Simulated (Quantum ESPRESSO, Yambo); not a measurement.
Related calculations, starting from AgBr (Bromargyrite).

```cif
data_structure
_symmetry_space_group_name_H-M 'P 1'
_symmetry_Int_Tables_number 1
_cell_length_a 4.0832
_cell_length_b 4.0832
_cell_length_c 4.0832
_cell_angle_alpha 60.000
_cell_angle_beta 60.000
_cell_angle_gamma 60.000
_cell_volume 48.14
loop_
_atom_site_label
_atom_site_type_symbol
_atom_site_fract_x
_atom_site_fract_y
_atom_site_fract_z
_atom_site_occupancy
Ag1 Ag 0.00000 0.00000 0.00000 1
Br2 Br 0.50000 0.50000 0.50000 1
```

The cell and positions come from the Crystallography Open Database and are kept as given unless a step says otherwise.

G0W0 on PBE (4×4×4 mesh, Godby-Needs plasmon pole) with the bands raised and the other setting held. Program: Yambo 5.3.0.

```csv
run,1000 / bands,G0W0 gap (eV)
"585 bands, screening to 210.9 eV",1.709,2.159
"424 bands, screening to 210.9 eV",2.358,2.140
"161 bands, screening to 210.9 eV",6.211,2.071
"88 bands, screening to 210.9 eV",11.36,2.030
"50 bands, screening to 210.9 eV",20,2.078
```

Question: Fit the values against 1000 / bands by a straight line and predict the withheld run, 281 bands, screening to 210.9 eV (1000 / bands = 3.559). How good is the prediction?

Least squares: the means are x = 8.329 and y = 2.095 eV; Σ(x − x̄)(y − ȳ) = -1.038 and Σ(x − x̄)² = 229.4, so the slope is -0.004527.

G0W0: 2.133 −0.00453 x eV, with an r.m.s. residual of 0.036 eV. It predicts 2.117 eV; the run gave 2.114 eV, a miss of −0.003 eV, 2 % of the range of the series. The miss is well under the scatter of the fit, which is partly luck.

With all rows in place the slope between neighbours lies between -0.02972 and +0.005555, so the series is no line and its intercept is not to be trusted.

Bands and cutoff are coupled, so one setting never gives the basis limit.

Limits: not at the basis limit; d shell near the gap, gap tends to lie low; no spin-orbit coupling; coarse k mesh.

Wall times in the study that this comes from, which may hold more runs than are used here (PBE, AgBr, 2 atoms, cutoff 76 Ry), all on 4 MPI ranks of Arm Neoverse V2, shared host:

| program | run | k-mesh | bands | wall time |
| --- | --- | --- | --- | --- |
| Quantum ESPRESSO's pw.x | SCF | 6×6×6 | – | 5.9 s |
| Quantum ESPRESSO's pw.x | states at fixed density | 4×4×4 | 585 | 1.7 min |

Each time is that of one step. Some steps read the files of earlier runs, which need not all be listed here.

[Paths, hosts, dates, memory and timing lines, banners, echoed tables and standing remarks are left out of the program output.]

[Logs are printed without paths, hosts, clocks, repeated set-up lines and the standing remarks that a program may print on its own settings, such as how far it seeks lower states.]

[Runs of the session that timed out or met a known fault of the program may be left out.]

[Hosts, paths, dates, database ids (printed as entryN), source tags and the programs' standing remarks are cut or masked in the printed files.]

[This study's Quantum ESPRESSO runs used version 7.5.]
